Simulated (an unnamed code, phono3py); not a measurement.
Entries from a set of simulations; values are calculated unless marked as measured.

```xyz
2
Lattice="4.139 0.000 0.000 0.000 4.139 0.000 0.000 0.000 4.139" Properties=species:S:1:pos:R:3 pbc="T T T" subject="CsBr (Pm-3m): lattice thermal conductivity" method="DFT LDA, scalar-relativistic, plane waves, PAW" program="unnamed code" settings_of_one_run="cutoff 420 eV, 6×6×6 k-mesh, fixed occupations, third order supercell 3×3×3, pair cutoff 4.289 Å, distances inside cutoff 2, atoms in the supercell 54, q-mesh of the transport sums 15×15×15, isotopes natural, dipole term asked on, 6×6×6 q-mesh" cost="6 runs, 36 min in all on 8 threads of Intel Xeon at 2.70GHz, shared host (the runs of this entry)" notes="The database entry behind the starting cell differs from later determinations by our own check (0.1 to 0.3 % short, probably kX units). The program’s warnings: rigid motions undeclared and slots ram shed. The conductivities include the coherence part between close branches; the shares for grains, isotopes, branches and paths are of the relaxation-time populations alone. Cubic couplings among atoms farther apart than the pair cutoff are dropped, and neither the cutoff nor the q-mesh was shown to be converged here." highest_frequency="118.2 cm⁻¹" debye_temperature_from_the_second_moment="131 K" kappa_at_300_k_relaxation_time="1.866 W/m/K" kappa_at_300_k_full_solution="1.942 W/m/K" mean_free_path_at_half_of_kappa="17.5 nm" share_of_kappa_above_the_three_lowest_branches="0.097"
Cs    0.000    0.000    0.000
Br    2.070    2.070    2.070
```

[Logs are printed without paths, hosts, clocks, repeated set-up lines and the standing remarks that a program may print on its own settings, such as how far it seeks lower states.]

[Hosts, paths, dates, database ids (printed as entryN), source tags and the programs' standing remarks are cut or masked in the printed files.]

[A step with changed settings may run another functional than the one named; its input shows which.]
